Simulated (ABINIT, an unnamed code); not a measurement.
Two runs on HgS (Cinnabar).

The structure is trigonal, space group P3_221 (No. 154). The conventional cell has a = 4.145 Å, b = 4.145 Å, c = 9.496 Å, α = 90.00°, β = 90.00°, γ = 120.00°. Hg has 2 S at 2.37 Å nearest. Nearest to S lie 2 Hg at 2.37 Å. Farther neighbours and most contacts between anions are not listed.

```xyz
6
Lattice="4.1450 0.0000 0.0000 -2.0725 3.5897 0.0000 0.0000 0.0000 9.4960" Properties=species:S:1:pos:R:3 pbc="T T T"
Hg    2.9836    0.0000    6.3307
Hg   -1.4918    2.5838    3.1653
Hg    0.5807    1.0058    0.0000
S     2.0265    0.0000    1.5827
S    -1.0132    1.7550    7.9133
S     1.0593    1.8347    4.7480
```

The cell and positions come from the Crystallography Open Database and are kept as given unless a step says otherwise. Spin-orbit coupling is left out unless a run names it.

The first (ABINIT, G0W0 on PBE, norm-conserving files, 3×3×2 mesh, 211 bands, screening to 141.5 eV, Godby-Needs plasmon pole) moved the gap on the mesh from 1.44 eV to 2.30 eV.

**Question.** What gap does the second give (ABINIT, G0W0 on PBE, norm-conserving files, 3×3×2 mesh, 460 bands, screening to 217.7 eV, Godby-Needs plasmon pole)?

2.32 eV, that is +0.01 eV from the first. More bands and a higher cutoff deepen the correlation part, unequally for the two edges.

In the G0W0 run levels were corrected at 1 k point alone, so a gap called «on the mesh» is the least over those, and an edge elsewhere would be missed.

The 3×3×2 mesh is coarse for this cell, which bears on the long-range parts of exchange and screening.

Measured cost of this study's runs, whether or not they are used above (ABINIT, PBE, HgS, 6 atoms, cutoff 29 Ha), all on 8 MPI ranks of Arm Neoverse V2, shared host:

| run | k-mesh | bands | screening cutoff | frequencies | wall time |
| --- | --- | --- | --- | --- | --- |
| SCF | 6×6×2 | – | – | – | 39 s |
| states at fixed density | 3×3×2 | 506 | – | – | 4.6 min |
| screening | 3×3×2 | 211 | 5.2 Ha | plasmon pole | 1.8 min |
| G0W0 self-energy | 3×3×2 | 211 | 5.2 Ha | plasmon pole | 11 s |
| screening | 3×3×2 | 460 | 8 Ha | plasmon pole | 7.3 min |
| G0W0 self-energy | 3×3×2 | 460 | 8 Ha | plasmon pole | 78 s |

Each time is that of one step. Some steps read the files of earlier runs, which need not all be listed here.

[Paths, hosts, dates, memory and timing lines, banners, echoed tables and standing remarks are left out of the program output.]

[Logs are printed without paths, hosts, clocks, repeated set-up lines and the standing remarks that a program may print on its own settings, such as how far it seeks lower states.]

[Runs of the session that timed out or met a known fault of the program may be left out.]

[Hosts, paths, dates, database ids (printed as entryN), source tags and the programs' standing remarks are cut or masked in the printed files.]

[G0W0 gaps are taken among the corrected bands and points alone; a level outside them can change the order at an edge.]

[Where the unnamed code stands beside ABINIT at settings called matched, ABINIT's density can come from a denser mesh and the files from another edition; pairs whose starting gaps differed by over 0.03 eV were left out, so agreement reads better than it is.]
